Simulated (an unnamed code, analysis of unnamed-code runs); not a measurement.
# Vibrations at N_O in Al2O3 (R-3c)

Aim: the vibrational modes that N_O brings to Al2O3 (R-3c) at charge 0. Model: a cell of 80 host atoms with 1 O taken out and 1 N put in, relaxed beforehand.

Main program and level: unnamed code; plane-wave PAW DFT, PBE; finite-displacement force constants among the atoms nearest to a defect, the others at rest; PAW set soft_1.

**1. Set-up**

The cell holds 80 atoms: 32 Al, 47 O and 1 N. Its edges and angles: a = 10.361 Å, b = 10.361 Å, c = 10.361 Å, α = 55.3°, β = 55.3°, γ = 55.3°. It derives from Al2O3 (space group R-3c). Nearest the centre at fractional (0.625, 0.278, 0.472): N49 at 0.03 Å, Al41 at 1.91 Å, Al2 at 1.92 Å, Al54 at 2.00 Å, Al53 at 2.01 Å, O80 at 2.59 Å, O16 at 2.59 Å, O58 at 2.68 Å.

The cell's shortest repeat is 9.6 Å.

**2. Vibrational modes, charge 0, moment 1**

Displacing only the atoms next to the defect is far cheaper than the whole cell and serves for modes that stay there; each atom costs up to six self-consistent solves.

The 13 atoms nearest to the defect's light atom are displaced in turn, the others stay at rest.

Contents of phon.q0_M1/input.yaml:

```yaml
crystal:
  lattice:
    - [4.80788353, 2.77583285, 8.7484142]
    - [-4.80788353, 2.77583285, 8.7484142]
    - [0.0, -5.5516657, 8.7484142]
  atoms:
    - { symbol: Al, position: [0.32291094987, 0.32258582484, 0.32475236286] }
    - { symbol: Al, position: [0.42246585108, 0.42879687197, 0.42317014024] }
    - { symbol: Al, position: [0.07287969858, 0.07399562565, 0.07470098064] }
    - { symbol: Al, position: [0.17685314218, 0.17539887868, 0.17570755018] }
    - { symbol: O, position: [0.22254465541, 0.02765455918, 0.37486430062] }
    - { symbol: O, position: [0.47182254825, 0.12454319045, 0.27825923638] }
    - { symbol: O, position: [0.02918884561, 0.37474900766, 0.22121284042] }
    - { symbol: O, position: [0.37560476637, 0.22157462013, 0.02772265089] }
    - { symbol: O, position: [0.12472992121, 0.27779528675, 0.47223309425] }
    - { symbol: O, position: [0.27755765883, 0.47122164112, 0.12555697982] }
    - { symbol: Al, position: [0.32515622973, 0.32226639548, 0.82282028649] }
    - { symbol: Al, position: [0.42517555191, 0.42531582337, 0.92714137556] }
    - { symbol: Al, position: [0.07526098956, 0.0724513365, 0.57435430921] }
    - { symbol: Al, position: [0.17420236075, 0.17567456515, 0.67756803435] }
    - { symbol: O, position: [0.22039350902, 0.02738757029, 0.8763166615] }
    - { symbol: O, position: [0.46997078797, 0.12154106515, 0.78259160651] }
    - { symbol: O, position: [0.02690911419, 0.37516153597, 0.72237246606] }
    - { symbol: O, position: [0.37105053154, 0.22096729348, 0.5292176629] }
    - { symbol: O, position: [0.12516112276, 0.27770428323, 0.97177078764] }
    - { symbol: O, position: [0.27720410763, 0.4715132256, 0.62498824843] }
    - { symbol: Al, position: [0.3231924588, 0.82396760991, 0.32439136514] }
    - { symbol: Al, position: [0.4263628598, 0.92548007061, 0.42611291791] }
    - { symbol: Al, position: [0.07420771879, 0.5735412516, 0.07388269262] }
    - { symbol: Al, position: [0.1752505568, 0.67614227461, 0.17647918012] }
    - { symbol: O, position: [0.22027236396, 0.5288169976, 0.37527051226] }
    - { symbol: O, position: [0.47022059697, 0.62735293682, 0.27630492614] }
    - { symbol: O, position: [0.02635764007, 0.87544386596, 0.22294711672] }
    - { symbol: O, position: [0.37428796879, 0.72122593142, 0.02877490711] }
    - { symbol: O, position: [0.12429024597, 0.77825871773, 0.47231971385] }
    - { symbol: O, position: [0.27705234046, 0.97144597644, 0.12618307092] }
    - { symbol: Al, position: [0.32348073847, 0.82321843826, 0.82427876133] }
    - { symbol: Al, position: [0.42464078315, 0.92407596243, 0.92876251362] }
    - { symbol: Al, position: [0.07260441866, 0.57431570456, 0.57462302755] }
    - { symbol: Al, position: [0.17657866237, 0.67531429693, 0.67603247843] }
    - { symbol: O, position: [0.2230940368, 0.52707206817, 0.87458441973] }
    - { symbol: O, position: [0.47145977494, 0.6236076503, 0.77821799504] }
    - { symbol: O, position: [0.02906225472, 0.87370521302, 0.72263566933] }
    - { symbol: O, position: [0.37559794582, 0.72083992577, 0.52793822986] }
    - { symbol: O, position: [0.12472777946, 0.77746130927, 0.9725621696] }
    - { symbol: O, position: [0.2777876454, 0.97045010478, 0.62557796637] }
    - { symbol: Al, position: [0.8270068129, 0.32683305882, 0.32122296058] }
    - { symbol: Al, position: [0.92654375485, 0.42526220139, 0.42744606268] }
    - { symbol: Al, position: [0.57406719941, 0.07361681993, 0.07409001057] }
    - { symbol: Al, position: [0.67515237152, 0.17622299282, 0.17726598078] }
    - { symbol: O, position: [0.71900178162, 0.03253663205, 0.37786374093] }
    - { symbol: O, position: [0.97225628582, 0.12503081941, 0.27851146641] }
    - { symbol: O, position: [0.52650223894, 0.37588491454, 0.22013428518] }
    - { symbol: O, position: [0.87385695019, 0.22207969454, 0.02918905406] }
    - { symbol: "N", position: [0.62472621032, 0.28160140636, 0.4684328037] }
    - { symbol: O, position: [0.77924498839, 0.47371515462, 0.12266722458] }
    - { symbol: Al, position: [0.82309279451, 0.32390918717, 0.82454606233] }
    - { symbol: Al, position: [0.92626106098, 0.42563793444, 0.92605382995] }
    - { symbol: Al, position: [0.56717701362, 0.07507664015, 0.58013937221] }
    - { symbol: Al, position: [0.68228279261, 0.16990618698, 0.67493355416] }
    - { symbol: O, position: [0.72283637601, 0.02675061111, 0.87608531902] }
[... 5 lines left out ...]
    - { symbol: Al, position: [0.82428794764, 0.82287152162, 0.32470607342] }
    - { symbol: Al, position: [0.92429843064, 0.92720823992, 0.42774723539] }
    - { symbol: Al, position: [0.57431178451, 0.57387887568, 0.07364783338] }
    - { symbol: Al, position: [0.67514715533, 0.67636455203, 0.17615178536] }
[... 4 lines left out ...]
    - { symbol: O, position: [0.62488962337, 0.77884047646, 0.47205170608] }
    - { symbol: O, position: [0.77799889121, 0.9718007897, 0.12642022561] }
    - { symbol: Al, position: [0.82481153505, 0.82127248695, 0.8259495268] }
    - { symbol: Al, position: [0.9259771954, 0.92574705313, 0.92680679213] }
    - { symbol: Al, position: [0.57429493903, 0.57276412389, 0.57380702615] }
    - { symbol: Al, position: [0.67538815501, 0.67593442366, 0.67640994772] }
    - { symbol: O, position: [0.7210972101, 0.52826359593, 0.87501820696] }
    - { symbol: O, position: [0.9724003999, 0.62384817542, 0.77857117119] }
    - { symbol: O, position: [0.52662672828, 0.87393383011, 0.72327702234] }
    - { symbol: O, position: [0.87385019045, 0.72230330476, 0.5284473648] }
    - { symbol: O, position: [0.62472923302, 0.77796397437, 0.97206014241] }
    - { symbol: O, position: [0.77948369809, 0.96745313723, 0.62846643667] }
  host:
    repeats: [2, 2, 2]
    atoms:
      - { symbol: Al, position: [0.64788771, 0.64788771, 0.64788771] }
      - { symbol: Al, position: [0.85211229, 0.85211229, 0.85211229] }
      # ... 8 more atoms of the perfect host
basis:
  ecutwfc: 420
  xc_grid: 2
hamiltonian:
  xc: pbe
  pseudopotentials: { kind: paw, paw: { folder: soft_1 } }
kpoints:
  mp_grid: { grid: [1, 1, 1] }
magnetization:
  spin_polarized: true
  initial_magnetization: 1
  spin_locking: { lock_magnetization: hard }
scf:
  occupations: { method: fermi_dirac, width: 0.01 }
  max_iter: 100
output: {}
checkpoint:
  read: "../q0_M1.relax_smeared.run"
  write: "../phon.q0_M1.run"
  compress: false
  write_wavefunctions: false
  write_every: 100000
phonons:
  supercell: [1, 1, 1]
  displaced_sites: [1, 15, 17, 40, 44, 46, 48, 52, 53, 56, 57, 64, 79]
```

The run is started by

```sh
> dft run input.yaml --threads 4 --pin off --max-ram 11304MiB --backend cpu --events-out ev --progress --plain --runs-dir out
```

Numbers of over 12 decimals in the logs are rounded to 6 here.

Output:

```text
[... repeated set-up lines and file paths are left out, and long positions are rounded to six places ...]
Warning: at least one further symmetry operation maps every atom of the structure, as the run holds it, onto an atom to within 2.67e-5 (fractional), and is not used: no operation is sought that the atoms, as the run holds them, miss by more than 2.00e-5, [...]
Engine: dft, aarch64-unknown-linux-gnu
Pseudopotentials: kind: paw
Pseudopotential: Al, paw, valence charge 3, recommended cutoff 420 eV (normal), soft_1/Al.paw
Pseudopotential: O, paw, valence charge 6, recommended cutoff 420 eV (normal), soft_1/O.paw
Pseudopotential: N, paw, valence charge 5, recommended cutoff 420 eV (normal), soft_1/N.paw
Functional definition: PBE
  parameter kappa = 0.804
  parameter beta = 0.066725
  exchange = pbe_x(kappa = kappa, mu = beta*pi^2/3)
  correlation = pbe_c(beta = beta)
Crystal: 80 atoms, lattice volume = 700.532 Å³
Basis set: ecut = 420 eV, 13721 PW (Γ), exchange–correlation on 144×144×144 points (8 copies of the dense FFT grid, shifted against one another)
Bands: 272, of which v1, the nominal top of the filled ones, is band 192 counted from 1 (191 counted from 0)
Symmetry: 1 space group operations
k-points: 1
Non-local potential: Al, projectors of the file, l = 0: 2, l = 1: 2, l = 2: 1
Non-local potential: O, projectors of the file, l = 0: 2, l = 1: 2, l = 2: 1
Non-local potential: N, projectors of the file, l = 0: 2, l = 1: 2, l = 2: 1
PAW form: soft (Blöchl's): semilocal exchange-correlation on the pseudo side does not see the compensation charge
PAW one-centre angular grid: Al, 110 points (default); XC on 64 Gauss nodes
PAW one-centre angular grid: O, 110 points (default); XC on 64 Gauss nodes
PAW one-centre angular grid: N, 110 points (default); XC on 64 Gauss nodes
Initial density: read from a saved state, or passed on in memory by an earlier SCF of this step, an earlier step, the calling program or the single point that the run made first
Starting moments: Σ|m| = 1 μB on 80 of 80 sites; this step starts from the density that it was given
Initial wavefunctions: those read from a saved state, or passed on in memory by an earlier step or the calling program
Functional: x = pbe(κ = 0.804, μ = 0.219515), c = pbe(β = 0.066725)
iter 1 solved again at ethr=4.43e-12 eV; its pass at ethr=3.10e-3 eV (dr2=1.70e-8 eV) is discarded
SCF iter   1: F=—  HF=-44370.355467 eV  |F-HF|=—  |Δ(HF+E_count)|=         —  Δρ=1.18e-6 (↑8.19e-7 ↓1.18e-6)  dr2=1.69e-8  dr2_m=1.63e-9  M=1.000 μB ∫|m|=1.076 μB  β_m=0.30  ethr=4.43e-12  ⟨swp⟩=2.0  Hψ=1513  notcnv=0
preconditioner: auto → Resta (q_TF=auto, 2.467 Å⁻¹)  ε∞=3.6  [insulator: Δε(μ)=1.168 eV  Ē_g=17.139 eV  σ=0.010 eV  W_gap=1.00  n_scr=174 (ndim 8)  ℏωp=27.5 eV  f_vac=0.000  D(μ)=0.00/eV (n_scr^D=0)  ε∞_Penn≈3.6]
spin=Collinear: Resta preconditioning applied to the charge; magnetization (m = ρ↑ − ρ↓) channel mixes plain (no charge-response kernel on spin).
SCF iter   2: F=—  HF=-44370.355467 eV  |F-HF|=—  |Δ(HF+E_count)|=   1.69e-9  Δρ=7.66e-7 (↑4.00e-7 ↓7.66e-7)  dr2=5.09e-9  dr2_m=1.03e-9  M=1.000 μB ∫|m|=1.076 μB  β_m=0.46  ethr=4.41e-12  ⟨swp⟩=2.0  Hψ=691  notcnv=0
SCF iter   3: F=—  HF=-44370.355467 eV  |F-HF|=—  |Δ(HF+E_count)|=  8.15e-10  Δρ=3.93e-7 (↑1.79e-7 ↓3.93e-7)  dr2=1.15e-9  dr2_m=3.18e-10  M=1.000 μB ∫|m|=1.076 μB  β_m=0.73  ethr=1.33e-12  ⟨swp⟩=2.0  Hψ=833  notcnv=0
SCF iter   4: F=—  HF=-44370.355467 eV  |F-HF|=—  |Δ(HF+E_count)|=  4.95e-10  Δρ=7.09e-8 (↑6.41e-8 ↓7.09e-8)  dr2=9.34e-11  dr2_m=2.91e-12  M=1.000 μB ∫|m|=1.076 μB  β_m=0.65  ethr=1.00e-12  ⟨swp⟩=2.0  Hψ=833  notcnv=0
SCF iter   5: F=-44370.355467 eV  HF=-44370.355467 eV  |F-HF|=7.28e-12  |Δ(HF+E_count)|=    0.00e0  Δρ=2.03e-8 (↑1.62e-8 ↓2.03e-8)  dr2=5.41e-12  dr2_m=5.06e-13  M=1.000 μB ∫|m|=1.076 μB  ethr=1.00e-12  ⟨swp⟩=4.0  Hψ=1228  notcnv=0
[...]
SCF 14 converged in 8 iterations: F = -44370.355412 eV  dr2 = 2.16e-12
[...]
SCF 75 converged in 4 iterations: F = -44370.355409 eV  dr2 = 1.53e-12
[...]
SCF 76 converged in 8 iterations: F = -44370.355416 eV  dr2 = 2.86e-12
[...]
SCF 77 converged in 4 iterations: F = -44370.355411 eV  dr2 = 1.64e-12
[...]
SCF 78 converged in 8 iterations: F = -44370.355420 eV  dr2 = 2.91e-12
[...]
SCF 79 converged in 4 iterations: F = -44370.355415 eV  dr2 = 9.35e-13
SCF converged after 5 iterations
Magnetization: 1.0000 μB (192.0000 up, 191.0000 down)
Absolute magnetization: 1.0778 μB (∫|ρ↑−ρ↓|, with the PAW one-centre terms)
Spin contamination: 0.0025 ħ² per cell (⟨S²⟩ above its minimum at these occupations)
Per-site moments (μB) at R_I (Å): [(4.341783965627377e-7, 0.768563), (-0.000819037, 0.774990), (-9.004067173891336e-6, 0.772461), [... 77 left out ...]
Free energy (F): -44370.355467 eV
Harris-Foulkes:  -44370.355467 eV  (|F-HF|=7.28e-12)
Internal energy: -44370.355467 eV  (E = F + TS)
E sigma→0 (E₀):  -44370.355467 eV
Fermi energy:    8.427555 (↑ 10.447126, ↓ 8.427555) eV
--- Per-component energies (eV) ---
  E_band       = 422.994800
  E_kinetic    = 9052.970920
  E_local      = -15780.538290  (includes V_loc(G=0)·N_el)
  E_nonlocal   = 2785.747117
  E_hartree    = 5991.906039
  E_xc         = -4714.221088
  E_vxc        = -5417.502997  (∫ρ·V_xc dr)
  E_paw        = -22822.699965  (= ΣΔE_a)
  E_vpaw       = -2201.532121  (= ΣTr[D̂ρ^β])
  E_aug_tail   = 0.038065  (compensation charges beyond the density's cutoff)
  E_ewald      = -18883.558266
  E_smearing   = -0.000000  (= −TS)
  E_closure    = -0.000000  (closes the sum)
  Σ components = -44370.355467   (vs F -44370.355467, Δ=0.00e0)
--- Forces (eV/Å), atoms counted from 1 ---
  atom   1  Al    -0.00051200     0.00011379     0.00016559
  atom   2  Al    -0.00264915    -0.00106608     0.00072859
  [... 13 atoms left out ...]
  atom  16  O      0.00049986    -0.00106226    -0.00006734
  [... 1 atom left out ...]
  atom  18  O     -0.00070974     0.00034951    -0.00129988
  [... 22 atoms left out ...]
  atom  41  Al    -0.00012430     0.00187852     0.00004384
  [... 7 atoms left out ...]
  atom  49  N      0.00175942    -0.00161956     0.00032727
  [... 3 atoms left out ...]
  atom  53  Al    -0.00093714     0.00100754    -0.00645387
  atom  54  Al     0.00010761    -0.00013602     0.00621449
  [... 2 atoms left out ...]
  atom  57  O     -0.00056448    -0.00086659     0.00194513
  atom  58  O      0.00025350     0.00084974     0.00117479
  [... 21 atoms left out ...]
  atom  80  O      0.00145946    -0.00268871     0.00055246
  max |Σ_I F_I| component: 9.75e-7 eV/Å
--- Band table (eV) ---
  k-point 0 ↑: bands = ["-11.6444", "-10.7135", "-10.7009", "-10.5841", [... 264 left out ...] "20.1772", "20.1970", "20.2188", "20.3225"]
  k-point 0 ↓: bands = ["-11.6378", "-10.7069", "-10.6962", "-10.5817", [... 264 left out ...] "20.1915", "20.2098", "20.2390", "20.3416"]
--- Phonons: 78 displaced members + reference (amplitude 0.0025 Å, Σ member SCF iterations 484) ---
  symmetry images taken by strict's conditions (phonons.symmetry_images: auto; settled by no image being taken that strict refuses)
  force constants formed among 13 of 80 sites (Al 1, O 15, O 17, Al 40, O 44, O 46, N 48, Al 52, Al 53, O 56, O 57, O 64, O 79); the other 67 at rest. The modes move the named sites alone.
  the frequencies, the zero-point energy and the sums are of the block with the acoustic sum rule laid on its rows. Row sums over every site: 1.6e-4 eV/Å² at the most
  transpose residual: 1.5e-4 eV/Å²
  largest component of a force at the reference: 6.5e-3 eV/Å on a named site, 1.8e-3 eV/Å on a site at rest
  frequencies among the named sites at Γ of the cell (cm⁻¹): 263.97 312.64 314.33 340.93 344.81 358.22 375.53 380.05 382.10 388.73 397.59 413.74 418.80 419.63 440.90 441.21 454.96 455.05 464.71 474.07 498.79 505.06 510.58 513.86 540.13 545.72 551.46 582.99 [...]
  unstable modes among the named sites: 0
  frequencies as built, with no sum rule (cm⁻¹): 263.97 312.64 314.33 340.93 344.81 358.22 375.53 380.05 382.10 388.73 397.59 413.74 418.80 419.63 440.90 441.21 454.96 455.05 464.71 474.07 498.79 505.06 510.58 513.85 540.13 545.72 551.46 582.99 586.96 592.17 [...]
  zero-point energy: 1.190578 eV/cell   skipped modes (ω ≤ 0): 0
  not written: the harmonic force-constant file, the file of eigenvectors (these modes' are written with the force constants), the density of states and the dispersion, which are of every site
```

It took 11 min on 4 threads of Arm Neoverse V1, shared host; peak memory 1.5 GiB; 44 min of CPU time.

Frequencies (cm⁻¹): 264, 313, 314, 341, 345, 358, 376, 380, 382, 389, 398, 414, 419, 420, 441, 441, 455, 455, 465, 474, 499, 505, 511, 514, 540, 546, 551, 583, 587, 592, 600, 613, 634, 645, 646, 667, 670, 709, 751.

The highest modes, neighbours within 0.3 cm⁻¹ together, with the atoms that hold the largest share of the mass-weighted motion:

| mode (cm⁻¹) | modes | mostly on | share |
| --- | --- | --- | --- |
| 751 | 1 | N49 | 0.69 |
| 709 | 1 | 6 O atoms | 0.62 |
| 670 | 1 | 4 O atoms | 0.90 |
| 667 | 1 | 4 O atoms | 0.86 |
| 646 | 1 | 8 O atoms | 0.88 |
| 645 | 1 | 4 O atoms | 0.79 |
| 634 | 1 | 4 O atoms | 0.61 |
| 613 | 1 | 6 O atoms | 0.83 |
| 600 | 1 | 6 O atoms | 0.79 |
| 592 | 1 | 6 O atoms | 0.90 |
| 587 | 1 | 8 O atoms | 0.91 |
| 583 | 1 | 8 O atoms | 0.81 |

Displacements in the mode at 751 cm⁻¹, the longest set to 1:

| atom | x | y | z |
| --- | --- | --- | --- |
| N49 | -0.70 | -0.40 | -0.60 |
| O58 | 0.20 | 0.05 | 0.22 |
| O18 | 0.14 | 0.15 | 0.22 |
| Al2 | 0.20 | 0.01 | 0.09 |
| Al41 | 0.11 | 0.17 | 0.09 |
| O47 | -0.04 | -0.08 | 0.01 |
| O65 | -0.09 | 0.00 | 0.01 |
| O80 | 0.06 | -0.03 | -0.06 |

The same force constants with one atom's mass changed (harmonic; one of equivalent atoms and modes; a selection: the three modes with most weight on each atom were tried, and rows pass where the shift fits the atom's share).

| atom | mass (u) | new mass (u) | mode (cm⁻¹) | with the new mass (cm⁻¹) | old over new |
| --- | --- | --- | --- | --- | --- |
| N49 | 14.007 | 15.000 | 751 | 734 | 1.023 |
| N49 | 14.007 | 15.000 | 552 | 547 | 1.008 |
| N49 | 14.007 | 15.000 | 345 | 342 | 1.009 |

**3. What came out**

```
atoms displaced      : 13
highest modes        : 751, 709, 670, 667 cm⁻¹
highest mode lies on : N49, share 0.69
```

In words: The highest mode among the displaced atoms lies at 751 cm⁻¹, with a share of 0.69 on N49. No mode lies more than 3 % above the host's highest zone-centre mode (863 cm⁻¹, from a linear-response run of the host's unit cell, which may be at another functional or a lower cutoff, so it is good to some per cent); those near or below it would mix with host modes that the held atoms shut out, so they aren't local modes for certain. In the relaxed cell the nearest neighbours of N49 are Al2 at 1.90 Å, Al41 at 1.90 Å and Al54 at 2.03 Å. Limits: harmonic modes at zero temperature, the far atoms held, one cell of 80 atoms sampled at the zone centre, and PBE's own bond lengths, which move frequencies by a few per cent.

[Logs are printed without paths, hosts, clocks, repeated set-up lines and the standing remarks that a program may print on its own settings, such as how far it seeks lower states.]

[Hosts, paths, dates, database ids (printed as entryN), source tags and the programs' standing remarks are cut or masked in the printed files.]

[For some hosts the program warned that the k-mesh of the response run may be too coarse for force constants and the static dielectric constant; such warnings are not shown here.]
